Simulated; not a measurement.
# Effective band structure of GdSn3

Wanted: the spectral function A(k,E) of GdSn3 along the parent's path. Spin–orbit coupling is left out of the bands unless a step names it.

Main program and level: unnamed code; DFT, LDA+U, plane-wave PAW, default files, scalar-relativistic.

## Step 1: Set-up

It takes space group Pm-3m (No. 221, cubic). The conventional cell has a = 4.670 Å, b = 4.670 Å, c = 4.670 Å, α = 90.00°, β = 90.00°, γ = 90.00°. Nearest to Gd lie 12 Sn at 3.30 Å. Nearest to Sn lie 8 Sn at 3.30 Å and 4 Gd at 3.30 Å. Farther neighbours are not listed.

Structure file:

```cif
data_structure
_symmetry_space_group_name_H-M 'P 1'
_symmetry_Int_Tables_number 1
_cell_length_a 4.6700
_cell_length_b 4.6700
_cell_length_c 4.6700
_cell_angle_alpha 90.000
_cell_angle_beta 90.000
_cell_angle_gamma 90.000
_cell_volume 101.85
loop_
_atom_site_label
_atom_site_type_symbol
_atom_site_fract_x
_atom_site_fract_y
_atom_site_fract_z
_atom_site_occupancy
Gd1 Gd 0.00000 0.00000 0.00000 1
Sn2 Sn 0.50000 0.50000 0.00000 1
Sn3 Sn 0.50000 0.00000 0.50000 1
Sn4 Sn 0.00000 0.50000 0.50000 1
```

## Step 2: Effective bands

The supercell folds the bands of 4 small cells together. Projecting each state on the small cell's wave vectors undoes that and gives the initial-state part of what angle-resolved photoemission maps, without matrix elements.

File input.yaml:

```yaml
crystal:
  lattice:
    - [4.67, 0.0, 0.0]
    - [0.0, 4.67, 0.0]
    - [0.0, 0.0, 4.67]
  atoms:
    - { symbol: Gd, position: [0.0, 0.0, 0.0], spin: 7.0 }
    - { symbol: Sn, position: [0.5, 0.5, 0.0] }
    - { symbol: Sn, position: [0.5, 0.0, 0.5] }
    - { symbol: Sn, position: [0.0, 0.5, 0.5] }
magnetization:
  spin_polarized: true
kpoints:
  mp_grid: { grid: [8, 8, 8] }
  band_path:
    path:
      - [[0.0, 0.0, 0.0], [0.0, 0.5, 0.0], [0.5, 0.5, 0.0], [0.0, 0.0, 0.0], [0.5, 0.5, 0.5], [0.0, 0.5, 0.0]]
      - [[0.5, 0.5, 0.5], [0.5, 0.5, 0.0]]
    npoints: 8
scf:
  occupations: { method: fermi_dirac, width: 0.05 }
  n_extra_bands: 10
hamiltonian:
  xc: lda
  pseudopotentials: { kind: paw }
  hubbard: [{ species: Gd, l: f, u_eff: 6 }]
output:
  forces: true
  stress: true
  dos:
    projected: true
    de: 0.05
    e_range: [-30, 12]
    nscf_kmesh: { grid: [10, 10, 10] }
  fatbands: true
  eigenstates:
    kpoints:
      - [0.0, 0.0, 0.0]
      - [0.0, 0.08333333, 0.0]
      - [0.0, 0.16666667, 0.0]
      - [0.0, 0.25, 0.0]
      - [0.0, 0.33333333, 0.0]
      - [0.0, 0.41666667, 0.0]
      # [... 44 more points ...]
      - [0.16666667, 0.0, 0.0]
      - [0.08333333, 0.0, 0.0]
    e_range: [-9.0, 4.0]
    unfold: { supercell_matrix: [[-1, 1, 1], [1, -1, 1], [1, 1, -1]] }
```

On the command line:

```sh
> dft run input.yaml --threads 4 --pin off --max-ram 10240MiB --backend cpu --events-out ev --progress --plain --runs-dir out
```

Numbers of over 12 decimals in the logs are rounded to 6 here.

Output:

```text
Warning: the band count 40 (scf.n_extra_bands) hosts the net moment |M| = 7.0000 μB (N_el = 60) but caps the reachable moment at 2·n_bands − N_el = 20.0000 μB, below the 41 bands that the automatic rule leaves for it — a moment growing past the seed, or the majority channel's smearing tail, pins there with fewer empty majority states than that count leaves; raise or omit scf.n_extra_bands unless the cap is intended
Gd: projections on atomic orbitals take those of the free atom [Kr 4d10] 4f7 5s2 5p6 5d1 6s2, of charge +0.00 (hamiltonian.pseudopotentials.projection_atoms); the dataset's partial waves leave at most 2.5e-4 of an orbital's norm unspanned inside its sphere
Sn: projections on atomic orbitals take those of the free atom [Kr] 4d10 5s2 5p2, of charge +0.00 (hamiltonian.pseudopotentials.projection_atoms); the dataset's partial waves leave at most 5.0e-6 of an orbital's norm unspanned inside its sphere
scf.n_extra_bands = 10 over 30 filled bands (N_el = 60.0): the run solves 40 bands
Engine: dft, aarch64-unknown-linux-gnu
Pseudopotentials: kind: paw
Pseudopotential: Gd, paw, valence charge 18, recommended cutoff 420 eV (normal), Gd.paw
Pseudopotential: Sn, paw, valence charge 14, recommended cutoff 420 eV (normal), Sn.paw
Functional definition: SPW92
  exchange = slater_x
  correlation = pw_c
Crystal: 4 atoms, lattice volume = 101.848 Å³
Basis set: ecut = 420 eV, 1935 PW (Γ)
Bands: 40, of which v1, the nominal top of the filled ones, is band 30 counted from 1 (29 counted from 0)
Symmetry: 48 space group operations
Space group: Pm-3m (ITA 221), of the structure as read, at distance tolerance 4.7e-5 Å
Magnetic group: BNS 221.92 (UNI 1594), of the structure as read, at distance tolerance 4.7e-5 Å
k-points: 35 of 512
Non-local potential: Gd, projectors of the file, l = 0: 3, l = 1: 2, l = 2: 2, l = 3: 3
Non-local potential: Sn, projectors of the file, l = 0: 2, l = 1: 2, l = 2: 2, l = 3: 2
PAW form: soft (Blöchl's): semilocal exchange-correlation on the pseudo side does not see the compensation charge
PAW frozen core: Gd, regenerated for the run's functional, and the local potential with it (the file was generated under x = pbe(κ = 0.804, μ = 0.219515), c = pbe(β = 0.066725))
PAW frozen core: Sn, regenerated for the run's functional, and the local potential with it (the file was generated under x = pbe(κ = 0.804, μ = 0.219515), c = pbe(β = 0.066725))
PAW one-centre angular grid: Gd, 590 points (default); XC on 64 Gauss nodes
PAW one-centre angular grid: Sn, 590 points (default); XC on 64 Gauss nodes
Initial density: superposition of atomic densities (chi_scale 0.1, normalization cell, long waves kept (reshape's long-wave potential 0.00 eV rms))
Starting moments: Σ|m| = 7 μB on 1 of 4 sites
Initial wavefunctions: pseudopotential atomic-orbital guess
Functional: x = slater, c = lda
SCF iter   1: F=—  HF=-26767.832127 eV  |F-HF|=—  |Δ(HF+E_count)|=         —  Δρ=2.27e-2 (↑2.27e-2 ↓2.23e-2)  dr2=3.42e0  dr2_m=1.68e-1  M=7.003 μB ∫|m|=7.136 μB  β_m=0.30  ethr=3.10e-3  ⟨swp⟩=6.4  Hψ=10858  notcnv=0
Mixer restart at iter 1: flushing history
preconditioner: auto → Kerker (q_TF=auto, 2.498 Å⁻¹)  [metal: Δε(μ)=0.018 eV  Ē_g=16.429 eV  σ=0.050 eV  W_gap=0.09  n_scr=26 (ndim 8)  ℏωp=28.0 eV  f_vac=0.000  D(μ)=3.68/eV (n_scr^D=26)]
spin=Collinear: Kerker preconditioning applied to the charge; magnetization (m = ρ↑ − ρ↓) channel mixes plain (no charge-response kernel on spin).
SCF iter   2: F=—  HF=-26767.293580 eV  |F-HF|=—  |Δ(HF+E_count)|=   5.39e-1  Δρ=1.92e-2 (↑1.49e-2 ↓1.92e-2)  dr2=1.59e0  dr2_m=1.20e-1  M=7.046 μB ∫|m|=7.151 μB  β_m=0.60  ethr=3.10e-3  ⟨swp⟩=2.5  Hψ=3890  notcnv=0  defer=48
SCF iter   3: F=—  HF=-26767.261337 eV  |F-HF|=—  |Δ(HF+E_count)|=   3.22e-2  Δρ=7.74e-3 (↑5.81e-3 ↓7.74e-3)  dr2=9.58e-2  dr2_m=3.32e-2  M=7.115 μB ∫|m|=7.207 μB  β_m=0.67  ethr=2.66e-3  ⟨swp⟩=3.9  Hψ=5877  notcnv=0  defer=47
SCF iter   4: F=—  HF=-26767.341163 eV  |F-HF|=—  |Δ(HF+E_count)|=   7.98e-2  Δρ=2.18e-3 (↑1.84e-3 ↓2.18e-3)  dr2=2.45e-2  dr2_m=7.01e-5  M=7.139 μB ∫|m|=7.227 μB  β_m=0.68  ethr=1.60e-4  ⟨swp⟩=3.2  Hψ=6502  notcnv=0  defer=66
SCF iter   5: F=—  HF=-26767.338450 eV  |F-HF|=—  |Δ(HF+E_count)|=   2.71e-3  Δρ=8.13e-4 (↑7.39e-4 ↓8.13e-4)  dr2=4.24e-3  dr2_m=7.98e-6  M=7.147 μB ∫|m|=7.235 μB  β_m=0.83  ethr=4.08e-5  ⟨swp⟩=2.1  Hψ=5530  notcnv=0  defer=69
SCF iter   6: F=—  HF=-26767.337325 eV  |F-HF|=—  |Δ(HF+E_count)|=   1.13e-3  Δρ=1.80e-4 (↑1.62e-4 ↓1.80e-4)  dr2=2.21e-4  dr2_m=8.95e-7  M=7.152 μB ∫|m|=7.239 μB  β_m=0.91  ethr=7.06e-6  ⟨swp⟩=2.0  Hψ=5312  notcnv=0  defer=71
SCF iter   7: F=—  HF=-26767.337309 eV  |F-HF|=—  |Δ(HF+E_count)|=   1.54e-5  Δρ=9.17e-5 (↑3.99e-5 ↓9.17e-5)  dr2=2.28e-5  dr2_m=1.52e-6  M=7.152 μB ∫|m|=7.240 μB  β_m=0.96  ethr=3.69e-7  ⟨swp⟩=2.0  Hψ=5081  notcnv=0  defer=69
SCF iter   8: F=—  HF=-26767.337309 eV  |F-HF|=—  |Δ(HF+E_count)|=   5.01e-7  Δρ=1.72e-5 (↑1.72e-5 ↓1.55e-5)  dr2=2.60e-6  dr2_m=1.26e-8  M=7.151 μB ∫|m|=7.239 μB  β_m=0.98  ethr=3.80e-8  ⟨swp⟩=2.0  Hψ=4839  notcnv=0  defer=69
SCF iter   9: F=—  HF=-26767.337308 eV  |F-HF|=—  |Δ(HF+E_count)|=   5.87e-7  Δρ=5.18e-6 (↑3.37e-6 ↓5.18e-6)  dr2=8.79e-8  dr2_m=4.02e-9  M=7.151 μB ∫|m|=7.239 μB  β_m=0.99  ethr=4.33e-9  ⟨swp⟩=2.0  Hψ=4898  notcnv=0  defer=69
SCF iter  10: F=-26767.337308 eV  HF=-26767.337308 eV  |F-HF|=3.49e-9  |Δ(HF+E_count)|=   2.83e-8  Δρ=1.63e-6 (↑7.74e-7 ↓1.63e-6)  dr2=3.80e-9  dr2_m=8.84e-10  M=7.151 μB ∫|m|=7.239 μB  ethr=1.46e-10  ⟨swp⟩=7.5  Hψ=12410  notcnv=0
SCF 1 converged in 10 iterations: F = -26767.337308 eV  dr2 = 3.80e-9
  greatest PAW one-centre occupation: 0.997 electrons in one spin orbital (limit 2), on the Gd atom at site 0 (counted from 0), in its partial waves of l = 0
NSCF: frozen V_eff on 50 k-points
NSCF: frozen V_eff on 56 k-points
[...]
SCF converged after 10 iterations
Magnetization: 7.1510 μB (33.5755 up, 26.4245 down)
Absolute magnetization: 7.2400 μB (∫|ρ↑−ρ↓|, with the PAW one-centre terms)
Spin contamination: 0.0321 ħ² per cell (⟨S²⟩ above its minimum at these occupations)
Per-site moments (μB) at R_I (Å): [(7.108316, 1.362153), (-0.00859335, 1.362153), (-0.00859335, 1.362153), (-0.00859335, 1.362153)]
Free energy (F): -26767.337308 eV
Harris-Foulkes:  -26767.337308 eV  (|F-HF|=3.49e-9)
Internal energy: -26767.318365 eV  (E = F + TS)
E sigma→0 (E₀):  -26767.327837 eV
Entropy (-TS):   -0.018943 eV (-4.736 meV/atom)
Fermi energy:    12.909188 eV
--- Per-component energies (eV) ---
  E_band       = -215.320282
  E_kinetic    = 971.509708
  E_local      = -4242.262155  (includes V_loc(G=0)·N_el)
  E_nonlocal   = 208.262611
  E_hartree    = 2295.643828
  E_xc         = -1371.878625
  E_vxc        = -552.743735  (∫ρ·V_xc dr)
  E_hubbard    = 0.102748  (on-site DFT+U / exact-exchange correction)
  E_vhub       = -20.876397  (the Hubbard potential's part of the band-sum identity)
  E_paw        = -18227.827800  (= ΣΔE_a)
  E_vpaw       = -1170.497900  (= ΣTr[D̂ρ^β])
  E_aug_tail   = -0.000001  (compensation charges beyond the density's cutoff)
  E_ewald      = -6403.422407
  E_core_change = 2.553728  (= ΣΔE_core)
  E_smearing   = -0.018943  (= −TS)
  E_closure    = 0.000000  (closes the sum)
  Σ components = -26767.337308   (vs F -26767.337308, Δ=0.00e0)
--- Forces (eV/Å), atoms counted from 1 ---
  atom   1  Gd    -0.00000000    -0.00000000     0.00000000
  atom   2  Sn     0.00000000    -0.00000000     0.00000000
  atom   3  Sn    -0.00000000    -0.00000000     0.00000000
  atom   4  Sn     0.00000000     0.00000000     0.00000000
  max |Σ_I F_I| component: 6.53e-29 eV/Å
--- Stress (GPa, compression-positive) ---
       -2.497099       0.000000      -0.000000
       -0.000000      -2.497099       0.000000
       -0.000000       0.000000      -2.497099
  P = ⅓ Tr σ = -2.4971 GPa (-24.971 kbar)
--- Band table (eV; the first three rows and the last of 70) ---
  k-point 0 ↑: bands = [... 26 lower, 4.2526, 7.4687, 7.4687, 9.9014, 9.9014, 9.9014, 13.9040, 13.9040, ... 6 higher]
  k-point 1 ↑: bands = [... 26 lower, 4.2524, 6.9326, 7.5572, 9.9231, 9.9231, 10.3111, 13.2537, 13.4141, ... 6 higher]
  k-point 2 ↑: bands = [... 26 lower, 4.2521, 5.9025, 7.8062, 9.9650, 9.9650, 11.0938, 11.9902, 12.9324, ... 6 higher]
  k-point 34 ↓: bands = [... 26 lower, 13.9957, 15.1618, 15.1618, 15.1618, 15.2614, 15.2614, 15.2614, 15.3146, ... 6 higher]
Occupation matrices written to <dir>
```

Wall time 16 s (4 threads of Arm Neoverse V2, shared host); peak memory 0.66 GiB.

In the SCF lines HF is the Harris–Foulkes energy and dr2 the Hartree energy of the density residual, in eV; the loop may stop once dr2 is under the threshold and the program's other checks hold. Hψ counts applications of the Hamiltonian.

This step gave:

* free energy: -26767.3373 eV
* energy at zero smearing: -26767.3278 eV
* smearing term TS: 0.01894 eV
* Fermi energy: 12.91 eV
* magnetization: 7.151 μB
* absolute magnetization: 7.240 μB
* site moments: 7.108, -0.008593, -0.008593, -0.008593 μB
* symmetry operations: 48
* pressure: -2.497 GPa
* zero of energy: Fermi level
* share of occupied states in no projected shell: 0.0018 of the occupied states in the window
* DOS at the Fermi level: 2.483 states/eV/cell

A(k,E), total, spin up over k along the path and E. Zero: Fermi level.

Ten even steps from '_' (0.01 eV⁻¹) to '@' (2.58 eV⁻¹), each cell a mean:
```
..__..__..--==----::..::::..::......::::::____::..______..--
::..::::::--==--..______..::....::....____..__..::__......==
..________..::::......::::::____..__________..__..::..__..--
______....::__..______..--..______________________::::::--__
______::::____..____________________________________--::..__
________..____________..______________..______________....__
________..______..__....__________________________..__..____
__________..____..__::::..______________..________..__..____
__________::____::==--..__________________________::--..____
__________..----++++..__________________::______..--==------
____________::--::..____________________..::..::--::::::::--
____________________..____________________----::::__________
____________________..________________________..____________
______________________..____________________________::..____
____________..____________________________________..__..::..
____________--::__________________________________..______::
__________..____..______________________________..__________
__________..______..____________________________..__________
________....________::______________________..::____________
________::__________..::..________________::--..____________
______..::____________....______________..--........__..____
######@@%%############%%@@##############@@%%%%%%%%%%%%%%####
```
Columns: k along the path (Å⁻¹) from 0 to 6.04 (not evenly spaced); rows upwards: E (eV) from -8.72 to 1.74.

A(k,E), total, spin dn over k along the path and E. Zero: Fermi level.

Values in eV⁻¹, 12 rows by 16 columns, each cell a mean:
```
0.45 0.39 0.50 1.27 0.34 0.23 0.22 0.52 0.37 0.45 0.26 0.34 0.43 0.41 0.30 0.89
0.12 0.17 0.34 0.45 0.31 0.34 0.68 0.35 0.11 0.08 0.21 0.07 0.11 0.49 0.35 0.53
0.04 0.24 0.47 0.07 0.25 0.10 0.29 0.08 0.05 0.05 0.19 0.03 0.03 0.29 0.70 0.21
0.02 0.06 0.25 0.04 0.24 0.43 0.41 0.06 0.03 0.04 0.13 0.02 0.03 0.27 0.33 0.09
0.03 0.04 0.21 0.20 0.61 0.92 0.15 0.09 0.03 0.03 0.18 0.06 0.06 0.53 0.44 0.18
0.08 0.06 0.08 0.75 0.88 0.33 0.03 0.08 0.08 0.05 0.12 0.55 0.54 0.66 0.82 0.87
0.01 0.01 0.02 0.07 0.07 0.22 0.06 0.03 0.01 0.02 0.04 0.25 0.40 0.15 0.10 0.08
0.01 0.01 0.02 0.11 0.04 0.08 0.18 0.01 0.01 0.01 0.04 0.16 0.17 0.17 0.45 0.22
0.01 0.00 0.04 0.52 0.28 0.04 0.02 0.01 0.02 0.02 0.01 0.04 0.04 0.24 0.06 0.41
0.01 0.01 0.23 0.12 0.21 0.24 0.03 0.03 0.01 0.01 0.02 0.05 0.23 0.14 0.03 0.06
0.00 0.02 0.30 0.02 0.02 0.26 0.33 0.02 0.00 0.00 0.01 0.44 0.47 0.04 0.04 0.02
0.00 0.10 0.24 0.01 0.01 0.02 0.28 0.00 0.00 0.00 0.09 0.31 0.06 0.11 0.06 0.01
```
Columns: k along the path (Å⁻¹) from 0 to 6.04 (not evenly spaced); rows upwards: E (eV) from -8.72 to 1.74.

Electronic bands along the path, in eV, zero at the Fermi level; # counts the bands kept:

| point | up #14 | up #15 | up #16 | up #17 | down #7 | down #8 | down #9 | down #10 |
| --- | --- | --- | --- | --- | --- | --- | --- | --- |
| Γ | 0.97 | 0.97 | 0.97 | 1.32 | 1.31 | 1.31 | 1.31 | 1.55 |
| halfway | -0.94 | 0.00 | 0.00 | 1.03 | -0.79 | 0.12 | 0.12 | 1.74 |
| X | -0.23 | -0.23 | -0.18 | 0.71 | -0.24 | -0.24 | 0.06 | 0.69 |
| halfway | -1.28 | -0.77 | 0.58 | 1.15 | -1.06 | -0.59 | 0.78 | 1.25 |
| M | -0.87 | -0.09 | 0.63 | 0.63 | -0.85 | -0.17 | 0.54 | 0.54 |
| halfway | -0.96 | -0.12 | 0.52 | 1.32 | -0.71 | 0.00 | 0.56 | 1.51 |
| Γ | 0.97 | 0.97 | 0.97 | 1.32 | 1.31 | 1.31 | 1.31 | 1.55 |
| halfway | -0.70 | 0.18 | 0.18 | 1.57 | -0.64 | 0.28 | 0.28 | 1.97 |
| R | -3.58 | 0.64 | 2.09 | 2.09 | -3.42 | 1.06 | 2.23 | 2.23 |
| halfway | -1.51 | 0.60 | 1.02 | 1.52 | -1.40 | 0.70 | 1.51 | 1.68 |
| X | -0.23 | -0.23 | -0.18 | 0.71 | -0.24 | -0.24 | 0.06 | 0.69 |
| jump to R | -3.58 | 0.64 | 2.09 | 2.09 | -3.42 | 1.06 | 2.23 | 2.23 |
| halfway | -2.89 | 1.40 | 1.76 | 2.08 | -2.72 | 1.93 | 1.93 | 1.99 |
| M | -0.87 | -0.09 | 0.63 | 0.63 | -0.85 | -0.17 | 0.54 | 0.54 |

Of the projections kept (Gd s, Gd d, Gd f, Sn s, Sn p, not projected), the largest for each band there; the rest of the weight can lie on other orbitals:

| point | up #14 | up #15 | up #16 | up #17 | down #7 | down #8 | down #9 | down #10 |
| --- | --- | --- | --- | --- | --- | --- | --- | --- |
| Γ | Gd d 0.96 | Gd d 0.96 | Gd d 0.96 | Gd s 0.43 | Sn p 0.62 | Sn p 0.62 | Sn p 0.62 | Gd s 0.42 |
| X | Sn p 0.96 | Sn p 0.96 | Sn p 0.35 | Sn p 0.55 | Sn p 0.92 | Sn p 0.92 | Sn s 0.37 | Sn p 0.52 |
| M | Sn p 0.67 | Sn p 0.97 | Sn p 0.71 | Sn p 0.71 | Sn p 0.66 | Sn p 0.94 | Sn p 0.65 | Sn p 0.65 |
| Γ | Gd d 0.96 | Gd d 0.96 | Gd d 0.96 | Gd s 0.43 | Sn p 0.62 | Sn p 0.62 | Sn p 0.62 | Gd s 0.42 |
| R | Sn p 0.96 | Gd s 0.98 | Gd d 0.99 | Gd d 0.99 | Sn p 0.95 | Gd s 0.97 | Gd f 0.96 | Gd f 0.96 |
| X | Sn p 0.96 | Sn p 0.96 | Sn p 0.35 | Sn p 0.55 | Sn p 0.92 | Sn p 0.92 | Sn s 0.37 | Sn p 0.52 |

Peaks of A(k,E) at the labelled points: for each region the eleven nearest the zero at most, each over 6 % of that point's highest, and the highest may be left out; weight and spread sum the levels within three half widths or 0.3 eV, so near peaks share levels. Peaks of the spectral function:

| point | weight on | E (eV) | A (1/eV) | weight near the peak | rms spread of levels (eV) |
| --- | --- | --- | --- | --- | --- |
| Γ | total | -8.68 | 3.7 | 1.749 | 0.005 |
| Γ | total | -3 | 0.385 | 0.18 | 0.018 |
| Γ | total | 0.98 | 1.439 | 0.867 | 0.16 |
| Γ | total | 1.32 | 1.159 | 1.686 | 0.308 |
| Γ | total | 1.66 | 1.932 | 1.11 | 0.155 |
| X | total | -8.68 | 3.713 | 1.75 | 0.005 |
| X | total | -5.44 | 2.741 | 1.321 | 0.027 |
| X | total | -3.02 | 4.07 | 1.94 | 0.018 |
| X | total | 1 | 2.396 | 2.044 | 0.165 |
| X | total | 1.32 | 3.616 | 3.771 | 0.267 |
| X | total | 1.66 | 4.064 | 2.963 | 0.172 |
| U | total | -8.68 | 3.704 | 1.751 | 0.01 |
| U | total | -6.4 | 1.745 | 0.809 | 0.011 |
| U | total | -2.68 | 5.006 | 2.97 | 0.119 |
| U | total | 0 | 0.376 | 0.124 | 0.062 |
| U | total | 0.54 | 1.202 | 0.52 | 0.019 |
| U | total | 1.7 | 1.675 | 1.069 | 0.221 |
| K | total | -8.68 | 3.704 | 1.751 | 0.01 |
| K | total | -6.4 | 1.745 | 0.809 | 0.011 |
| K | total | -2.68 | 5.006 | 2.97 | 0.119 |
| K | total | 0 | 0.376 | 0.124 | 0.062 |
| K | total | 0.54 | 1.202 | 0.52 | 0.019 |
| K | total | 1.7 | 1.675 | 1.069 | 0.221 |
| L | total | -8.68 | 3.756 | 1.75 | 0.004 |
| L | total | -7.42 | 3.197 | 1.5 | 0.017 |
| L | total | -5.06 | 1.088 | 0.5 | 0.023 |
| L | total | -3.5 | 2.532 | 1.5 | 0.078 |
| L | total | 0.64 | 0.651 | 0.5 | 0.213 |
| L | total | 1.06 | 0.691 | 0.5 | 0.213 |
| W | total | -8.68 | 4.134 | 1.97 | 0.017 |
| W | total | -4.64 | 1.991 | 0.994 | 0.044 |
| W | total | -2.86 | 3.399 | 1.885 | 0.071 |
| W | total | -2.28 | 1.518 | 0.92 | 0.13 |
| W | total | -2.06 | 1.418 | 0.92 | 0.13 |
| W | total | -0.22 | 3.643 | 1.865 | 0.092 |
| W | total | 0.7 | 1.804 | 0.87 | 0.135 |

(Continued in part 2 of 2.)

[Logs are printed without paths, hosts, clocks, repeated set-up lines and the standing remarks that a program may print on its own settings, such as how far it seeks lower states.]

[Hosts, paths, dates, database ids (printed as entryN), source tags and the programs' standing remarks are cut or masked in the printed files.]

[Maps of the electrostatic potential energy from the program leave out the sawtooth potential of an applied field or a dipole correction, so their vacuum need not be flat; work functions include it.]
